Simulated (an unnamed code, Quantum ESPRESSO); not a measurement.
# Mode couplings of BaBi3 (Pm-3m) in a second program, part 4 of 4

Each step names its level of theory.

So far, highest frequency, solved or plainly interpolated (cm⁻¹): step 3 (matrix elements on the k mesh: PseudoDojo files, cutoff …) 113. The relaxed cell has a = 5.055 Å (conventional setting).

### 5. Second program, linear response: Fermi–Dirac smearing of 0.1 eV

Level of this step: DFT PBEsol, scalar-relativistic, plane waves, PseudoDojo norm-conserving pseudopotentials (Quantum ESPRESSO).

ph.x gives each mode's frequency and linewidth; λ of a mode follows from Gaussian double-delta sums over the k mesh, here at four widths.

ph.in reads:

```
phonons and couplings
&INPUTPH
  prefix          = 'x'
  outdir          = './tmp'
  tr2_ph          = 1.0d-15
  fildyn          = 'x.dyn'
  fildvscf        = 'dvscf'
  ldisp           = .true.
  nq1             = 2
  nq2             = 2
  nq3             = 2
  electron_phonon = 'simple'
  el_ph_ngauss    = 0
  el_ph_sigma     = 0.00734986
  el_ph_nsigma    = 4
  alpha_mix(1)    = 0.5
  amass(1)        = 137.327
  amass(2)        = 208.9804
/
```

Started as:

```sh
> OMP_NUM_THREADS=1 mpirun -n 8 ph.x -nk 8 -in ph.in > ph.x.log
```

The log of the run:

```text
[banner, memory and clock lines left out]
Program PHONON v.7.5

     ./tmp/x.save/

     IMPORTANT: XC functional enforced from input :
     Exchange-correlation= PBESOL
                           (   1   4  10   8   0   0   0)
     Any further DFT definition will be discarded
     Please, verify this is what you really want

     G-vector sticks info

     Reading collected, re-writing distributed wavefunctions in ./tmp/

     Dynamical matrices for ( 2, 2, 2)  uniform grid of q-points
     (   4 q-points):
       N         xq(1)         xq(2)         xq(3)
       1   0.000000000   0.000000000   0.000000000
       2   0.000000000   0.000000000  -0.500000000
       3   0.000000000  -0.500000000  -0.500000000
       4  -0.500000000  -0.500000000  -0.500000000

     Number and degeneracy of irreps per q-point
       N         xq(1)         xq(2)         xq(3)   N irreps
       1   0.000000000   0.000000000   0.000000000       4
        3   3   3   3
       2   0.000000000   0.000000000  -0.500000000       8
        1   1   2   2   1   1   2   2
       3   0.000000000  -0.500000000  -0.500000000       9
        1   1   1   1   2   1   1   2   2
       4  -0.500000000  -0.500000000  -0.500000000       5
        1   2   3   3   3

     Saving dvscf to file. Distribute only q points, not irreducible representations.

     Calculation of q =    0.0000000   0.0000000   0.0000000

     phonons and couplings

     bravais-lattice index     =            1
     lattice parameter (alat)  =       9.5525  a.u.
     unit-cell volume          =     871.6804 (a.u.)^3
     number of atoms/cell      =            4
     number of atomic types    =            2
     kinetic-energy cut-off    =      66.0000  Ry
     charge density cut-off    =     264.0000  Ry
     convergence threshold     =      1.0E-15
     beta                      =       0.5000
     number of iterations used =            4
     Exchange-correlation= PBESOL
                           (   1   4  10   8   0   0   0)

     celldm(1)=    9.55255  celldm(2)=    0.00000  celldm(3)=    0.00000
     celldm(4)=    0.00000  celldm(5)=    0.00000  celldm(6)=    0.00000

     crystal axes: (cart. coord. in units of alat)
               a(1) = (  1.0000  0.0000  0.0000 )
               a(2) = (  0.0000  1.0000  0.0000 )
               a(3) = (  0.0000  0.0000  1.0000 )

     reciprocal axes: (cart. coord. in units 2 pi/alat)
               b(1) = (  1.0000  0.0000  0.0000 )
               b(2) = (  0.0000  1.0000  0.0000 )
               b(3) = (  0.0000  0.0000  1.0000 )

     Atoms inside the unit cell:

     Cartesian axes

     site n.  atom      mass           positions (alat units)
        1  Ba    137.3270   tau(    1) = (    0.00000    0.00000    0.00000  )
        2  Bi    208.9804   tau(    2) = (    0.00000    0.50000    0.50000  )
        3  Bi    208.9804   tau(    3) = (    0.50000    0.00000    0.50000  )
        4  Bi    208.9804   tau(    4) = (    0.50000    0.50000    0.00000  )

     Computing dynamical matrix for
                    q = (   0.0000000   0.0000000   0.0000000 )

     49 Sym.Ops. (with q -> -q+G )

     G cutoff =  610.2143  (  63077 G-vectors)     FFT grid: ( 50, 50, 50)

     number of k points=    10  Fermi-Dirac smearing, width (Ry)=  0.0073

     PseudoPot. # 1 for Ba read from file:
     ./pseudo/Ba.upf
     Pseudo is Norm-conserving + core correction, Zval = 10.0
     Using radial grid of 1936 points,  6 beta functions with:
                l(1) =   0
                l(2) =   0
                l(3) =   1
                l(4) =   1
                l(5) =   2
                l(6) =   2

     PseudoPot. # 2 for Bi read from file:
     ./pseudo/Bi.upf
     Pseudo is Norm-conserving + core correction, Zval = 15.0
     Using radial grid of 1472 points,  6 beta functions with:
                l(1) =   0
                l(2) =   0
                l(3) =   1
                l(4) =   1
[...]
Mode symmetry, O_h (m-3m)  point group:

     Atomic displacements:
     There are    4 irreducible representations

     Representation     1      3 modes -  To be done

     Representation     2      3 modes -  To be done

     Representation     3      3 modes -  To be done

     Representation     4      3 modes -  To be done

     Alpha used in Ewald sum =   2.4000

     Representation #   1 modes #   1   2   3

     Self-consistent Calculation

     Pert. #  1: Fermi energy shift (Ry) =    -1.7233E-26     3.1347E-38
     Pert. #  2: Fermi energy shift (Ry) =    -1.5079E-26     1.5673E-38
     Pert. #  3: Fermi energy shift (Ry) =     5.1699E-26     3.1347E-38

      thresh= 1.000E-02 alpha_mix =  0.500 |ddv_scf|^2 =  2.661E-06

     Pert. #  1: Fermi energy shift (Ry) =     2.4126E-25     1.3224E-38
     Pert. #  2: Fermi energy shift (Ry) =    -1.8956E-25     3.7959E-39
     Pert. #  3: Fermi energy shift (Ry) =     6.8932E-26    -2.4489E-39

      thresh= 1.631E-04 alpha_mix =  0.500 |ddv_scf|^2 =  7.617E-07

     Pert. #  1: Fermi energy shift (Ry) =    -8.2718E-25     4.8979E-40
     Pert. #  2: Fermi energy shift (Ry) =     1.1029E-24     2.4489E-40
     Pert. #  3: Fermi energy shift (Ry) =    -1.9301E-24    -1.2245E-39

      thresh= 8.727E-05 alpha_mix =  0.500 |ddv_scf|^2 =  4.792E-10

     Pert. #  1: Fermi energy shift (Ry) =     1.7233E-26    -4.5918E-41
[...]
8.3384  11.7187  11.7187  11.7187  13.1679  13.1679  13.7365  13.9081
    13.9081  13.9081  14.5188  14.5188  14.5188  17.9227  19.9484  19.9484
    19.9484  20.3428  22.2953

     the Fermi energy is    11.3326 ev

     Writing config to output data dir ./tmp/_ph0/x.q_4/x.save/ :
     XML data file

     phonons and couplings

     bravais-lattice index     =            1
     lattice parameter (alat)  =       9.5525  a.u.
     unit-cell volume          =     871.6804 (a.u.)^3
     number of atoms/cell      =            4
     number of atomic types    =            2
     kinetic-energy cut-off    =      66.0000  Ry
     charge density cut-off    =     264.0000  Ry
     convergence threshold     =      1.0E-15
     beta                      =       0.5000
     number of iterations used =            4
     Exchange-correlation= PBESOL
                           (   1   4  10   8   0   0   0)

     celldm(1)=    9.55255  celldm(2)=    0.00000  celldm(3)=    0.00000
     celldm(4)=    0.00000  celldm(5)=    0.00000  celldm(6)=    0.00000

     crystal axes: (cart. coord. in units of alat)
               a(1) = (  1.0000  0.0000  0.0000 )
               a(2) = (  0.0000  1.0000  0.0000 )
               a(3) = (  0.0000  0.0000  1.0000 )

     reciprocal axes: (cart. coord. in units 2 pi/alat)
               b(1) = (  1.0000  0.0000  0.0000 )
               b(2) = (  0.0000  1.0000  0.0000 )
               b(3) = (  0.0000  0.0000  1.0000 )

     Atoms inside the unit cell:

     Cartesian axes

     site n.  atom      mass           positions (alat units)
        1  Ba    137.3270   tau(    1) = (    0.00000    0.00000    0.00000  )
        2  Bi    208.9804   tau(    2) = (    0.00000    0.50000    0.50000  )
        3  Bi    208.9804   tau(    3) = (    0.50000    0.00000    0.50000  )
        4  Bi    208.9804   tau(    4) = (    0.50000    0.50000    0.00000  )

     Computing dynamical matrix for
                    q = (  -0.5000000  -0.5000000  -0.5000000 )

     49 Sym.Ops. (with q -> -q+G )

     G cutoff =  610.2143  (  63077 G-vectors)     FFT grid: ( 50, 50, 50)

     number of k points=    20  Fermi-Dirac smearing, width (Ry)=  0.0073

     PseudoPot. # 1 for Ba read from file:
     ./pseudo/Ba.upf
     Pseudo is Norm-conserving + core correction, Zval = 10.0
     Using radial grid of 1936 points,  6 beta functions with:
[...]
PseudoPot. # 2 for Bi read from file:
     ./pseudo/Bi.upf
     Pseudo is Norm-conserving + core correction, Zval = 15.0
     Using radial grid of 1472 points,  6 beta functions with:
[...]
l(2) =   0
                l(3) =   1
                l(4) =   1
                l(5) =   2
                l(6) =   2

     Mode symmetry, O_h (m-3m)  point group:

     Atomic displacements:
     There are    5 irreducible representations

     Representation     1      1 modes -  To be done

     Representation     2      2 modes -  To be done

     Representation     3      3 modes -  To be done

     Representation     4      3 modes -  To be done

     Representation     5      3 modes -  To be done

     Alpha used in Ewald sum =   2.4000

     Representation #   1 mode #   1

     Self-consistent Calculation

[...]
End of self-consistent calculation

     Convergence has been achieved

     Representation #   2 modes #   2   3

     Self-consistent Calculation

[...]
End of self-consistent calculation

     Convergence has been achieved

     Representation #   3 modes #   4   5   6

     Self-consistent Calculation

[...]
End of self-consistent calculation

     Convergence has been achieved

     Representation #   4 modes #   7   8   9

     Self-consistent Calculation

[...]
End of self-consistent calculation

     Convergence has been achieved

     Representation #   5 modes #  10  11  12

     Self-consistent Calculation

[...]
thresh= 6.894E-06 alpha_mix =  0.500 |ddv_scf|^2 =  2.733E-10

      thresh= 1.653E-06 alpha_mix =  0.500 |ddv_scf|^2 =  4.446E-12

      thresh= 2.108E-07 alpha_mix =  0.500 |ddv_scf|^2 =  4.071E-14

      thresh= 2.018E-08 alpha_mix =  0.500 |ddv_scf|^2 =  4.941E-15

      thresh= 7.029E-09 alpha_mix =  0.500 |ddv_scf|^2 =  2.939E-17

     End of self-consistent calculation

     Convergence has been achieved

     Number of q in the star =    1
     List of q in the star:
          1  -0.500000000  -0.500000000  -0.500000000

     Diagonalizing the dynamical matrix

     q = (   -0.500000000  -0.500000000  -0.500000000 )

 **************************************************************************
[...]
freq (    8) =       2.074766 [THz] =      69.206760 [cm-1]
     freq (    9) =       2.209329 [THz] =      73.695268 [cm-1]
     freq (   10) =       3.442761 [THz] =     114.838130 [cm-1]
     freq (   11) =       3.442761 [THz] =     114.838130 [cm-1]
     freq (   12) =       3.442761 [THz] =     114.838130 [cm-1]
 **************************************************************************

     Mode symmetry, O_h (m-3m)  point group:

     freq (   1-   2) =         24.1  [cm-1]   --> E_u  G_12' G_3-
     freq (   3-   5) =         35.8  [cm-1]   --> T_1u G_15  G_4-
     freq (   6-   8) =         69.2  [cm-1]   --> T_2u G_25  G_5-
     freq (   9-   9) =         73.7  [cm-1]   --> A_2u G_2'  G_2-
     freq (  10-  12) =        114.8  [cm-1]   --> T_1u G_15  G_4-

     Gaussian Broadening:   0.007 Ry, ngauss=   0
     DOS = 14.630715 states/spin/Ry/Unit Cell at Ef= 11.426390 eV
     double delta at Ef =  0.000000
[...]
Gaussian Broadening:   0.015 Ry, ngauss=   0
     DOS =  7.979304 states/spin/Ry/Unit Cell at Ef= 11.347797 eV
     double delta at Ef =  0.090804
[...]
Gaussian Broadening:   0.022 Ry, ngauss=   0
     DOS =  9.257735 states/spin/Ry/Unit Cell at Ef= 11.309150 eV
     double delta at Ef = 23.578278
[...]
Gaussian Broadening:   0.029 Ry, ngauss=   0
     DOS = 11.003046 states/spin/Ry/Unit Cell at Ef= 11.307588 eV
     double delta at Ef =100.732305
[...]
lambda(    8)=  0.0060   gamma=    0.27 GHz
     lambda(    9)=  0.0354   gamma=    1.81 GHz
     lambda(   10)=  0.0057   gamma=    0.72 GHz
     lambda(   11)=  0.0057   gamma=    0.72 GHz
     lambda(   12)=  0.0057   gamma=    0.72 GHz
```

Numbers from this step:

```yaml
highest_frequency_solved_or_plainly_interpolated: 114.8 cm⁻¹
omega_log_against_width: 7.512, 7.589, 7.16, 6.506 meV, at widths 0.1 to 0.4 eV
```

As ph.x prints them, no sum rule imposed; at the zone centre the sum is no linewidth. Double-delta sums, the first 40 of 48 rows:

```
 q1   q2   q3  star  mode  omega (meV)  lambda_q, sigma 0.1 eV  lambda_q, sigma 0.2 eV  lambda_q, sigma 0.3 eV  lambda_q, sigma 0.4 eV  half width at sigma 0.2 (meV)
  0    0    0     1     1      -0.4968                       0                       0                       0                       0                              0
  0    0    0     1     2      -0.4968                       0                       0                       0                       0                              0
  0    0    0     1     3      -0.4968                       0                       0                       0                       0                              0
  0    0    0     1     4        5.956                  0.7443                  0.3728                  0.2168                  0.1526                        0.02436
  0    0    0     1     5        5.956                  0.7443                  0.3728                  0.2168                  0.1526                        0.02436
  0    0    0     1     6        5.956                  0.7443                  0.3728                  0.2168                  0.1526                        0.02436
  0    0    0     1     7        8.901                  0.0129                  0.0065                  0.0039                  0.0037                        9.51e-4
  0    0    0     1     8        8.901                  0.0129                  0.0065                  0.0039                  0.0037                        9.51e-4
  0    0    0     1     9        8.901                  0.0129                  0.0065                  0.0039                  0.0037                        9.51e-4
  0    0    0     1    10        14.08                  0.0298                   0.015                  0.0088                  0.0066                       0.005459
  0    0    0     1    11        14.08                  0.0298                   0.015                  0.0088                  0.0066                       0.005459
  0    0    0     1    12        14.08                  0.0298                   0.015                  0.0088                  0.0066                       0.005459
  0    0  0.5     3     1        4.085                       0                 3.00e-4                   0.031                  0.0936                              0
  0    0  0.5     3     2        4.085                       0                 3.00e-4                   0.031                  0.0936                              0
  0    0  0.5     3     3        5.501                  0.7434                  0.3515                  0.2253                  0.1833                         0.0196
  0    0  0.5     3     4        6.349                  0.0945                  0.0474                   0.029                  0.0226                       0.003515
  0    0  0.5     3     5        6.349                  0.0945                  0.0474                   0.029                  0.0226                       0.003515
  0    0  0.5     3     6        8.536                  0.1258                  0.0631                  0.0435                  0.0497                       0.008478
  0    0  0.5     3     7        8.536                  0.1258                  0.0631                  0.0435                  0.0497                       0.008478
  0    0  0.5     3     8        9.297                  0.1614                  0.0929                  0.0807                  0.0869                        0.01481
  0    0  0.5     3     9        9.327                  0.2491                  0.1076                  0.0616                  0.0496                        0.01725
  0    0  0.5     3    10        10.77                  0.1486                  0.0746                  0.0614                  0.0656                        0.01596
  0    0  0.5     3    11        13.34                  0.0521                  0.0261                  0.0183                  0.0176                       0.008561
  0    0  0.5     3    12        13.34                  0.0521                  0.0261                  0.0183                  0.0176                       0.008561
  0  0.5  0.5     3     1        1.365                       0                       0                       0                       0                        2.89e-4
  0  0.5  0.5     3     2        5.674                       0                 4.00e-4                   0.027                  0.0506                        4.14e-5
  0  0.5  0.5     3     3        5.812                  0.2233                  0.1005                  0.0629                  0.0552                       0.006245
  0  0.5  0.5     3     4        5.812                  0.2233                  0.1005                  0.0629                  0.0552                       0.006245
  0  0.5  0.5     3     5        8.001                  0.2856                  0.1634                  0.1155                  0.1169                        0.01927
  0  0.5  0.5     3     6        8.359                       0                       0                  0.0046                  0.0185                              0
  0  0.5  0.5     3     7        8.359                       0                       0                  0.0046                  0.0185                              0
  0  0.5  0.5     3     8        8.492                  0.1409                  0.0707                  0.0509                  0.0494                       0.009388
  0  0.5  0.5     3     9        9.441                  0.3003                  0.1699                  0.1068                  0.0876                        0.02792
  0  0.5  0.5     3    10        10.49                       0                       0                 1.00e-4                  0.0014                              0
  0  0.5  0.5     3    11        14.13                  0.0318                  0.0154                  0.0094                   0.008                       0.005666
  0  0.5  0.5     3    12        14.13                  0.0318                  0.0154                  0.0094                   0.008                       0.005666
0.5  0.5  0.5     1     1        2.987                       0                 3.00e-4                  0.0488                  0.1532                              0
0.5  0.5  0.5     1     2        2.987                       0                 3.00e-4                  0.0488                  0.1532                              0
0.5  0.5  0.5     1     3        4.438                       0                 1.00e-4                  0.0128                  0.0493                              0
0.5  0.5  0.5     1     4        4.438                       0                 1.00e-4                  0.0128                  0.0493                              0
```

Mean over the q mesh without its centre; few wavevectors enter, so none of the widths can be taken as converged. Table of coupling constant λ, lambda by Gaussian width:

```
Gaussian width (eV)  coupling constant λ, lambda
              0.100                         1.32
              0.200                        0.659
              0.300                        0.505
              0.400                        0.599
```

λ runs from 1.32 at 0.1 eV to 0.599 at 0.4 eV.

### 6. What came out

```
phonon run of the rows without a label of their own                                                  : PBEsol, q 2×2×2, k 4×4×4
coupling λ by Gaussian sums at 0.2 eV, the unnamed code, PseudoDojo, cutoff 898 eV, q 2×2×2, k 4×4×4           : 0.694
coupling λ by Gaussian sums at 0.2 eV, Quantum ESPRESSO, PseudoDojo, cutoff 898 eV, q 2×2×2, k 4×4×4 : 0.659
```

ph.x sets λ to zero for modes under 20 cm⁻¹, so its total leaves out the softest modes of this crystal and is too low. Under gradient-corrected functionals ph.x can misplace modes where the density is low; no frozen-phonon run checks these frequencies. With the same potentials, cutoff and meshes the two programs' mean λ differ by at most 56 % over the four widths. In the last run that gave them, λ from the Gaussian sums still varies by a factor of 2.6 between widths of 0.1 and 0.4 eV; these sums hold few wavevectors and leave out the zone centre. Spin–orbit coupling, left out here, matters for Bi.

[Logs are printed without paths, hosts, clocks, repeated set-up lines and the standing remarks that a program may print on its own settings, such as how far it seeks lower states.]

[Hosts, paths, dates, database ids (printed as entryN), source tags and the programs' standing remarks are cut or masked in the printed files.]
